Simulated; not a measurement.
**LiVO2: parallel and opposed starts**

Wanted: the moments of LiVO2 and the energy of each order that was tried.

Method: LDA; plane-wave spin-polarised DFT, collinear, default PAW files, self-consistent single point.

### 1. Starting point

Symmetry: P4/mmm, No. 123, tetragonal system. Conventional cell: a = 3.030 Å, b = 3.030 Å, c = 3.918 Å, α = 90.00°, β = 90.00°, γ = 90.00°. Nearest to Li lie 6 O at 1.96 to 2.14 Å. Nearest to V lie 6 O at 1.96 to 2.14 Å. Nearest to O lie 2 Li at 1.96 Å and 4 V at 2.14 Å. Nearest to O lie 2 V at 1.96 Å and 4 Li at 2.14 Å. Farther neighbours and most contacts between anions are not listed.

Coordinates:

```cif
data_structure
_symmetry_space_group_name_H-M 'P4/mmm'
_symmetry_Int_Tables_number 123
_cell_length_a 3.0295
_cell_length_b 3.0295
_cell_length_c 3.9180
_cell_angle_alpha 90.000
_cell_angle_beta 90.000
_cell_angle_gamma 90.000
_cell_volume 35.96
loop_
_atom_site_label
_atom_site_type_symbol
_atom_site_symmetry_multiplicity
_atom_site_Wyckoff_symbol
_atom_site_fract_x
_atom_site_fract_y
_atom_site_fract_z
_atom_site_occupancy
Li1 Li 1 a 0.00000 0.00000 0.00000 1
V1 V 1 d 0.50000 0.50000 0.50000 1
O1 O 1 b 0.00000 0.00000 0.50000 1
O2 O 1 c 0.50000 0.50000 0.00000 1
```

### 2. Order 1, typed as ferro +

The first start has every moment pointing the same way.

input.yaml

```yaml
crystal:
  lattice:
    - [3.029525, 0.0, 0.0]
    - [0.0, 3.029525, 0.0]
    - [0.0, 0.0, 3.917998]
  atoms:
    - { symbol: Li, position: [0.0, 0.0, 0.0] }
    - { symbol: V, position: [0.5, 0.5, 0.5], spin: 2.0 }
    - { symbol: O, position: [0.0, 0.0, 0.5] }
    - { symbol: O, position: [0.5, 0.5, 0.0] }
magnetization:
  spin_polarized: true
kpoints:
  mp_grid: { grid: [10, 10, 8] }
hamiltonian:
  xc: lda
scf:
  occupations: { method: fermi_dirac, width: 0.02 }
  lower_state_search: "off"
checkpoint:
  write: ground.run
  compress: false
  write_wavefunctions: false
  write_every: 100000
```

Started as:

```
$ dft run input.yaml --threads 2 --pin off --max-ram 5120MiB --backend cpu --events-out ev --progress --plain --runs-dir out
```

Numbers of over 12 decimals in the logs are rounded to 6 here.

What it wrote:

```text
Engine: dft, aarch64-unknown-linux-gnu
Pseudopotentials: kind: paw
Pseudopotential: Li, paw, valence charge 3, recommended cutoff 420 eV (normal), Li.paw
Pseudopotential: V, paw, valence charge 13, recommended cutoff 420 eV (normal), V.paw
Pseudopotential: O, paw, valence charge 6, recommended cutoff 420 eV (normal), O.paw
Functional definition: SPW92
  exchange = slater_x
  correlation = pw_c
Crystal: 4 atoms, lattice volume = 35.959 Å³
Basis set: ecut = 420 eV, 717 PW (Γ)
Bands: 19, of which v1, the nominal top of the filled ones, is band 14 counted from 1 (13 counted from 0)
Symmetry: 16 space group operations
Space group: P4/mmm (ITA 123), of the structure as read, at distance tolerance 3.3e-5 Å
Magnetic group: BNS 123.339 (UNI 999), of the structure as read, at distance tolerance 3.3e-5 Å
k-points: 105 of 800
Non-local potential: Li, projectors of the file, l = 0: 3, l = 1: 2, l = 2: 1
Non-local potential: V, projectors of the file, l = 0: 3, l = 1: 2, l = 2: 3, l = 3: 1
Non-local potential: O, projectors of the file, l = 0: 2, l = 1: 2, l = 2: 1
PAW form: soft (Blöchl's): semilocal exchange-correlation on the pseudo side does not see the compensation charge
PAW frozen core: V, regenerated for the run's functional, and the local potential with it (the file was generated under x = pbe(κ = 0.804, μ = 0.219515), c = pbe(β = 0.066725))
PAW frozen core: O, regenerated for the run's functional, and the local potential with it (the file was generated under x = pbe(κ = 0.804, μ = 0.219515), c = pbe(β = 0.066725))
PAW one-centre angular grid: Li, 110 points (default); XC on 64 Gauss nodes
PAW one-centre angular grid: V, 590 points (default); XC on 64 Gauss nodes
PAW one-centre angular grid: O, 110 points (default); XC on 64 Gauss nodes
Initial density: superposition of atomic densities (chi_scale 0.1, normalization cell, long waves kept (reshape's long-wave potential 0.01 eV rms))
Starting moments: Σ|m| = 2 μB on 1 of 4 sites
Initial wavefunctions: pseudopotential atomic-orbital guess
Functional: x = slater, c = lda
SCF iter   1: F=—  HF=-4177.009101 eV  |F-HF|=—  |Δ(HF+E_count)|=         —  Δρ=7.69e-2 (↑7.29e-2 ↓7.69e-2)  dr2=7.36e0  dr2_m=1.41e-1  M=1.678 μB ∫|m|=1.925 μB  β_m=0.30  ethr=3.10e-3  ⟨swp⟩=3.9  Hψ=15543  notcnv=0
preconditioner: auto → none  [metal: Δε(μ)=0.002 eV  Ē_g=9.451 eV  σ=0.020 eV  W_gap=0.02  n_scr=6 (ndim 8)  ℏωp=26.3 eV  f_vac=0.000  D(μ)=2.96/eV (n_scr^D=36)  sad-step TF]
SCF iter   2: F=—  HF=-4176.162566 eV  |F-HF|=—  |Δ(HF+E_count)|=   8.47e-1  Δρ=3.00e-2 (↑2.78e-2 ↓3.00e-2)  dr2=2.37e-1  dr2_m=1.91e-1  M=1.553 μB ∫|m|=1.657 μB  β_m=0.30  ethr=3.10e-3  ⟨swp⟩=2.0  Hψ=9072  notcnv=0  defer=116
SCF iter   3: F=—  HF=-4176.194811 eV  |F-HF|=—  |Δ(HF+E_count)|=   3.22e-2  Δρ=2.26e-2 (↑2.26e-2 ↓2.26e-2)  dr2=7.15e-2  dr2_m=1.32e-1  M=1.494 μB ∫|m|=1.598 μB  β_m=0.30  ethr=8.47e-4  ⟨swp⟩=2.1  Hψ=6252  notcnv=0  defer=106
SCF iter   4: F=—  HF=-4176.241888 eV  |F-HF|=—  |Δ(HF+E_count)|=   4.71e-2  Δρ=1.85e-2 (↑1.85e-2 ↓1.65e-2)  dr2=1.50e-2  dr2_m=9.26e-2  M=1.448 μB ∫|m|=1.540 μB  β_m=0.30  ethr=2.55e-4  ⟨swp⟩=2.3  Hψ=6671  notcnv=0  defer=105
SCF iter   5: F=—  HF=-4176.264318 eV  |F-HF|=—  |Δ(HF+E_count)|=   2.24e-2  Δρ=1.39e-2 (↑1.39e-2 ↓1.20e-2)  dr2=3.29e-3  dr2_m=5.35e-2  M=1.435 μB ∫|m|=1.522 μB  β_m=0.30  ethr=5.35e-5  ⟨swp⟩=2.5  Hψ=6894  notcnv=0  defer=104
SCF iter   6: F=—  HF=-4176.275860 eV  |F-HF|=—  |Δ(HF+E_count)|=   1.15e-2  Δρ=9.95e-3 (↑9.95e-3 ↓9.07e-3)  dr2=5.17e-4  dr2_m=2.97e-2  M=1.429 μB ∫|m|=1.511 μB  β_m=0.30  ethr=1.17e-5  ⟨swp⟩=2.0  Hψ=7963  notcnv=0  defer=103
SCF iter   7: F=—  HF=-4176.280018 eV  |F-HF|=—  |Δ(HF+E_count)|=   4.16e-3  Δρ=7.47e-3 (↑7.47e-3 ↓6.83e-3)  dr2=2.27e-4  dr2_m=1.68e-2  M=1.426 μB ∫|m|=1.503 μB  β_m=0.30  ethr=1.85e-6  ⟨swp⟩=2.1  Hψ=6991  notcnv=0  defer=103
Mixer restart at iter 7: flushing history
spin-set hold released at iteration 7 (site moments contracting): the magnetisation degrees of freedom join the quasi-Newton model from the next iteration; the mixer history was flushed
SCF iter   8: F=—  HF=-4176.282290 eV  |F-HF|=—  |Δ(HF+E_count)|=   2.27e-3  Δρ=5.40e-3 (↑5.40e-3 ↓5.24e-3)  dr2=5.22e-5  dr2_m=9.31e-3  M=1.424 μB ∫|m|=1.498 μB  β_m=0.65  ethr=8.10e-7  ⟨swp⟩=2.0  Hψ=7326  notcnv=0  defer=103
SCF iter   9: F=—  HF=-4176.287165 eV  |F-HF|=—  |Δ(HF+E_count)|=   4.87e-3  Δρ=3.61e-3 (↑3.61e-3 ↓1.85e-3)  dr2=1.12e-2  dr2_m=3.53e-4  M=1.412 μB ∫|m|=1.471 μB  β_m=0.43  ethr=1.87e-7  ⟨swp⟩=3.0  Hψ=9086  notcnv=0  defer=102
SCF iter  10: F=—  HF=-4176.285236 eV  |F-HF|=—  |Δ(HF+E_count)|=   1.93e-3  Δρ=4.50e-4 (↑4.10e-4 ↓4.50e-4)  dr2=1.61e-5  dr2_m=5.31e-5  M=1.414 μB ∫|m|=1.477 μB  β_m=0.71  ethr=1.87e-7  ⟨swp⟩=2.8  Hψ=9213  notcnv=0  defer=102
SCF iter  11: F=—  HF=-4176.285266 eV  |F-HF|=—  |Δ(HF+E_count)|=   2.98e-5  Δρ=2.08e-4 (↑1.67e-4 ↓2.08e-4)  dr2=5.06e-6  dr2_m=1.00e-5  M=1.413 μB ∫|m|=1.474 μB  β_m=0.86  ethr=5.75e-8  ⟨swp⟩=2.2  Hψ=6146  notcnv=0  defer=102
SCF iter  12: F=—  HF=-4176.285284 eV  |F-HF|=—  |Δ(HF+E_count)|=   1.74e-5  Δρ=2.13e-4 (↑2.13e-4 ↓1.81e-4)  dr2=4.98e-5  dr2_m=7.40e-7  M=1.411 μB ∫|m|=1.472 μB  β_m=0.61  ethr=1.81e-8  ⟨swp⟩=2.2  Hψ=6629  notcnv=0  defer=102  recentre
SCF iter  13: F=—  HF=-4176.285273 eV  |F-HF|=—  |Δ(HF+E_count)|=   1.02e-5  Δρ=4.83e-5 (↑3.51e-5 ↓4.83e-5)  dr2=1.29e-6  dr2_m=2.64e-7  M=1.411 μB ∫|m|=1.472 μB  β_m=0.59  ethr=1.81e-8  ⟨swp⟩=2.3  Hψ=6288  notcnv=0  defer=102
iter 14 did not close the SCF: its close was put off for a magnetic moment that had not settled (scf_convergence_deferred on its scf_iter line)
SCF iter  14: F=-4176.285273 eV  HF=-4176.285273 eV  |F-HF|=2.76e-8  |Δ(HF+E_count)|=   8.67e-8  Δρ=1.28e-5 (↑1.28e-5 ↓9.40e-6)  dr2=3.82e-9  dr2_m=3.80e-8  M=1.411 μB ∫|m|=1.472 μB  β_m=0.79  ethr=3.57e-10  ⟨swp⟩=1.1  Hψ=10217  notcnv=0
SCF iter  15: F=-4176.285273 eV  HF=-4176.285273 eV  |F-HF|=1.39e-9  |Δ(HF+E_count)|=   4.16e-8  Δρ=2.97e-6 (↑2.97e-6 ↓1.57e-6)  dr2=2.32e-9  dr2_m=1.07e-9  M=1.411 μB ∫|m|=1.471 μB  ethr=1.37e-11  ⟨swp⟩=1.0  Hψ=11719  notcnv=0
SCF 1 converged in 15 iterations: F = -4176.285273 eV  dr2 = 2.32e-9
  greatest PAW one-centre occupation: 1.000 electrons in one spin orbital (limit 2), on the Li atom at site 0 (counted from 0), in its partial waves of l = 0
SCF converged after 15 iterations
Magnetization: 1.4110 μB (14.7055 up, 13.2945 down)
Absolute magnetization: 1.4716 μB (∫|ρ↑−ρ↓|, with the PAW one-centre terms)
Spin contamination: 0.0096 ħ² per cell (⟨S²⟩ above its minimum at these occupations)
Per-site moments (μB) at R_I (Å): [(0.000242665, 0.8080870875), (1.060052, 0.8080870875), (0.036053, 0.8080870875), (-0.026902, 0.8080870875)]
Free energy (F): -4176.285273 eV
Harris-Foulkes:  -4176.285273 eV  (|F-HF|=1.39e-9)
Internal energy: -4176.281865 eV  (E = F + TS)
E sigma→0 (E₀):  -4176.283569 eV
Entropy (-TS):   -0.003409 eV (-0.852 meV/atom)
Fermi energy:    10.873352 eV
--- Per-component energies (eV) ---
  E_band       = -286.205971
  E_kinetic    = 702.700220
  E_local      = -1821.844445  (includes V_loc(G=0)·N_el)
  E_nonlocal   = 25.490204
  E_hartree    = 726.616620
  E_xc         = -284.192647
  E_vxc        = -364.214467  (∫ρ·V_xc dr)
  E_paw        = -1373.268803  (= ΣΔE_a)
  E_vpaw       = -281.578046  (= ΣTr[D̂ρ^β])
  E_aug_tail   = 0.005161  (compensation charges beyond the density's cutoff)
  E_ewald      = -2152.328167
  E_core_change = 0.539993  (= ΣΔE_core)
  E_smearing   = -0.003409  (= −TS)
  E_closure    = 0.000000  (closes the sum)
  Σ components = -4176.285273   (vs F -4176.285273, Δ=0.00e0)
```

Elapsed: 6.8 s, on 2 threads of Arm Neoverse V1, shared host; peak memory 0.37 GiB; 13 s of CPU time.

In the SCF lines HF is the Harris–Foulkes energy and dr2 the Hartree energy of the density residual, in eV; the loop may stop once dr2 is under the threshold and the program's other checks hold. Hψ counts applications of the Hamiltonian.

Site moment by atom:

| atom | site moment (μB) |
| --- | --- |
| Li1 | 0.00 |
| V2 | 1.06 |
| O3 | 0.04 |
| O4 | -0.03 |

The run ends ferromagnetic, with moments up to 1.06 μB.

### 3. Order 2, typed as antiferro q=(1/2,1/2,0) +−

Wavevectors q are in fractions of the reciprocal vectors of the first cell as typed.

Opposed moments come next; the k mesh has the same density, so that energies compare.

The cell is doubled to 8 atoms to hold this order.

input.yaml, the sections that differ from step 2:

```yaml
crystal:
  lattice:
    - [6.05905, 0.0, 0.0]
    - [3.029525, 3.029525, 0.0]
    - [0.0, 0.0, 3.917998]
  atoms:
    - { symbol: Li, position: [0.0, 0.0, 0.0] }
    - { symbol: Li, position: [0.5, 0.0, 0.0] }
    - { symbol: V, position: [0.0, 0.5, 0.5], spin: 2.0 }
    - { symbol: V, position: [0.5, 0.5, 0.5], spin: -2.0 }
    - { symbol: O, position: [0.0, 0.0, 0.5] }
    - { symbol: O, position: [0.5, 0.0, 0.5] }
    - { symbol: O, position: [0.0, 0.5, 0.0] }
    - { symbol: O, position: [0.5, 0.5, 0.0] }
kpoints:
  mp_grid: { grid: [5, 10, 8] }
# magnetization, hamiltonian, scf, checkpoint: as in step 2
```

What it wrote:

```text
[...]
Crystal: 8 atoms, lattice volume = 71.919 Å³
Basis set: ecut = 420 eV, 1421 PW (Γ)
Bands: 38, of which v1, the nominal top of the filled ones, is band 28 counted from 1 (27 counted from 0)
Symmetry: 16 space group operations
[...]
k-points: 60 of 400
[...]
Starting moments: Σ|m| = 4 μB on 2 of 8 sites
Starting magnetic order: antiferromagnet; a translation exchanges its spin sublattices: spin-degenerate at every k-point
[...]
the translation (0.5, 0, 0) carries every atom to within crystal.symmetry.tolerance of an atom of its element with the starting moment reversed, but both spin channels are solved: the dense FFT box has an odd point count along it
SCF iter   1: F=—  HF=-8354.180953 eV  |F-HF|=—  |Δ(HF+E_count)|=         —  Δρ=7.23e-2 (↑7.23e-2 ↓7.23e-2)  dr2=1.35e1  dr2_m=3.06e-1  M=0.000 μB ∫|m|=3.867 μB  β_m=0.30  ethr=3.10e-3  ⟨swp⟩=5.3  Hψ=15297  notcnv=0  defer=18
[...]
spin=Collinear: Kerker preconditioning applied to the charge; magnetization (m = ρ↑ − ρ↓) channel mixes plain (no charge-response kernel on spin).
SCF iter   2: F=—  HF=-8352.600506 eV  |F-HF|=—  |Δ(HF+E_count)|=    1.58e0  Δρ=2.70e-2 (↑2.70e-2 ↓2.70e-2)  dr2=5.02e-1  dr2_m=2.81e-1  M=-0.000 μB ∫|m|=3.553 μB  β_m=0.30  ethr=3.10e-3  ⟨swp⟩=2.0  Hψ=9382  notcnv=0  defer=218
[...]
spin=Collinear: Resta preconditioning applied to the charge; magnetization (m = ρ↑ − ρ↓) channel mixes plain (no charge-response kernel on spin).
SCF iter   3: F=—  HF=-8352.688555 eV  |F-HF|=—  |Δ(HF+E_count)|=   8.80e-2  Δρ=1.96e-2 (↑1.96e-2 ↓1.96e-2)  dr2=2.38e-1  dr2_m=1.52e-1  M=0.000 μB ∫|m|=3.546 μB  β_m=0.30  ethr=8.96e-4  ⟨swp⟩=2.0  Hψ=6478  notcnv=0  defer=218
[...]
SCF iter  13: F=-8352.828862 eV  HF=-8352.828862 eV  |F-HF|=6.65e-8  |Δ(HF+E_count)|=   5.01e-8  Δρ=6.49e-6 (↑6.49e-6 ↓6.01e-6)  dr2=7.81e-8  dr2_m=5.95e-9  M=0.000 μB ∫|m|=3.515 μB  ethr=1.79e-10  ⟨swp⟩=1.0  Hψ=11151  notcnv=0
SCF 1 converged in 13 iterations: F = -8352.828862 eV  dr2 = 7.81e-8
[...]
SCF converged after 13 iterations
Magnetization: 0.0000 μB (28.0000 up, 28.0000 down)
Absolute magnetization: 3.5219 μB (∫|ρ↑−ρ↓|, with the PAW one-centre terms)
[...]
Per-site moments (μB) at R_I (Å): [(-5.248542069894567e-9, 0.8080870875), (-5.24854208912289e-9, 0.8080870875), (1.275783, 0.8080870875), (-1.275781, 0.8080870875), (7.432146644371812e-8, 0.8080870875), (7.432146648113511e-8, 0.8080870875), (-0.032055, 0.8080870875), (0.032055, 0.8080870875)]
Free energy (F): -8352.828862 eV
[...]
Internal energy: -8352.826538 eV  (E = F + TS)
E sigma→0 (E₀):  -8352.827700 eV
Entropy (-TS):   -0.002324 eV (-0.290 meV/atom)
Fermi energy:    10.756642 eV
[...]
```

The job ended after 12 s (2 threads; peak memory 0.5 GiB; 24 s of CPU time).

Site moment by atom:

| atom | site moment (μB) |
| --- | --- |
| Li1 | 0.00 |
| Li2 | 0.00 |
| V3 | 1.28 |
| V4 | -1.28 |
| O5 | 0.00 |
| O6 | 0.00 |
| O7 | -0.03 |
| O8 | 0.03 |

The run ends antiferromagnetic, with moments up to 1.28 μB, 32.3 meV an atom below the first run in free energy.

### 4. Start 3: antiferro q=(0,0,1/2) +−

A self-consistent run from these starting moments shows which magnetic state they lead to.

The cell is doubled to 8 atoms to hold this order.

This run holds the same structure in another cell (a 6.059 → 3.030 Å, b 4.284 → 3.030 Å, c 3.918 → 7.836 Å, γ 45.0 → 90.0°).

input.yaml, the sections that differ from step 3:

```yaml
crystal:
  lattice:
    - [3.029525, 0.0, 0.0]
    - [0.0, 3.029525, 0.0]
    - [0.0, 0.0, 7.835996]
  atoms:
    - { symbol: Li, position: [0.0, 0.0, 0.0] }
    - { symbol: Li, position: [0.0, 0.0, 0.5] }
    - { symbol: V, position: [0.5, 0.5, 0.25], spin: 2.0 }
    - { symbol: V, position: [0.5, 0.5, 0.75], spin: -2.0 }
    - { symbol: O, position: [0.0, 0.0, 0.25] }
    - { symbol: O, position: [0.0, 0.0, 0.75] }
    - { symbol: O, position: [0.5, 0.5, 0.0] }
    - { symbol: O, position: [0.5, 0.5, 0.5] }
kpoints:
  mp_grid: { grid: [10, 10, 4] }
# magnetization, hamiltonian, scf, checkpoint: as in step 3
```

What it wrote:

```text
[...]
Crystal: 8 atoms, lattice volume = 71.919 Å³
Basis set: ecut = 420 eV, 1411 PW (Γ)
Bands: 38, of which v1, the nominal top of the filled ones, is band 28 counted from 1 (27 counted from 0)
Symmetry: 16 space group operations
[...]
k-points: 63 of 400
[...]
Starting moments: Σ|m| = 4 μB on 2 of 8 sites
[...]
Free energy (F): -8352.499182 eV
[...]
Internal energy: -8352.487915 eV  (E = F + TS)
E sigma→0 (E₀):  -8352.493548 eV
Entropy (-TS):   -0.011267 eV (-1.408 meV/atom)
Fermi energy:    10.845265 eV
[...]
[key lines of the parts left out:]
SCF converged after 17 iterations
Magnetization: 0.0000 μB (28.0000 up, 28.0000 down)
```

It took 9.1 s on 2 threads; peak memory 0.48 GiB; 18 s of CPU time.

Site moment by atom:

```csv
atom,site moment (μB)
Li1,0.000
Li2,0.000
V3,0.874
V4,-0.874
O5,0.004
O6,-0.004
O7,0.000
O8,0.000
```

The run ends antiferromagnetic, with moments up to 0.874 μB, 8.92 meV an atom above the first run in free energy.

### 5. Start 4: antiferro q=(1/2,1/2,1/2) +−

A self-consistent run from these starting moments shows which magnetic state they lead to.

The cell is doubled to 8 atoms to hold this order.

This run holds the same structure in another cell (a 3.030 → 6.059 Å, b 3.030 → 4.284 Å, c 7.836 → 4.953 Å, α 90.0 → 64.4°, β 90.0 → 52.3°, γ 90.0 → 45.0°).

input.yaml, the sections that differ from step 4:

```yaml
crystal:
  lattice:
    - [6.05905, 0.0, 0.0]
    - [3.029525, 3.029525, 0.0]
    - [3.029525, 0.0, 3.917998]
  atoms:
    - { symbol: Li, position: [0.0, 0.0, 0.0] }
    - { symbol: Li, position: [0.5, 0.0, 0.0] }
    - { symbol: V, position: [0.75, 0.5, 0.5], spin: 2.0 }
    - { symbol: V, position: [0.25, 0.5, 0.5], spin: -2.0 }
    - { symbol: O, position: [0.75, 0.0, 0.5] }
    - { symbol: O, position: [0.25, 0.0, 0.5] }
    - { symbol: O, position: [0.0, 0.5, 0.0] }
    - { symbol: O, position: [0.5, 0.5, 0.0] }
kpoints:
  mp_grid: { grid: [10, 10, 10] }
# magnetization, hamiltonian, scf, checkpoint: as in step 4
```

What it wrote:

```text
[...]
Crystal: 8 atoms, lattice volume = 71.919 Å³
Basis set: ecut = 420 eV, 1405 PW (Γ)
Bands: 38, of which v1, the nominal top of the filled ones, is band 28 counted from 1 (27 counted from 0)
Symmetry: 16 space group operations
[...]
k-points: 102 of 1000
[...]
Starting moments: Σ|m| = 4 μB on 2 of 8 sites
[...]
Free energy (F): -8352.671448 eV
[...]
Internal energy: -8352.661946 eV  (E = F + TS)
E sigma→0 (E₀):  -8352.666697 eV
Entropy (-TS):   -0.009502 eV (-1.188 meV/atom)
Fermi energy:    10.733033 eV
[...]
[key lines of the parts left out:]
SCF converged after 19 iterations
Magnetization: -0.0000 μB (28.0000 up, 28.0000 down)
```

It took 31 s on 2 threads; peak memory 0.63 GiB.

The run ends antiferromagnetic, with moments up to 1.03 μB, 12.6 meV an atom below the first run in free energy.

(Continued in part 2 of 2.)

[Logs and program files are shortened in this print: banners, set-up blocks, solver, clock and traceback lines can be left out without a mark of their own.]

[Logs are printed without paths, hosts, clocks, repeated set-up lines and the standing remarks that a program may print on its own settings, such as how far it seeks lower states.]

[Hosts, paths, dates, database ids (printed as entryN), source tags and the programs' standing remarks are cut or masked in the printed files.]

[Where a cell is said to come from a database of computed structures, the database is the Materials Project.]
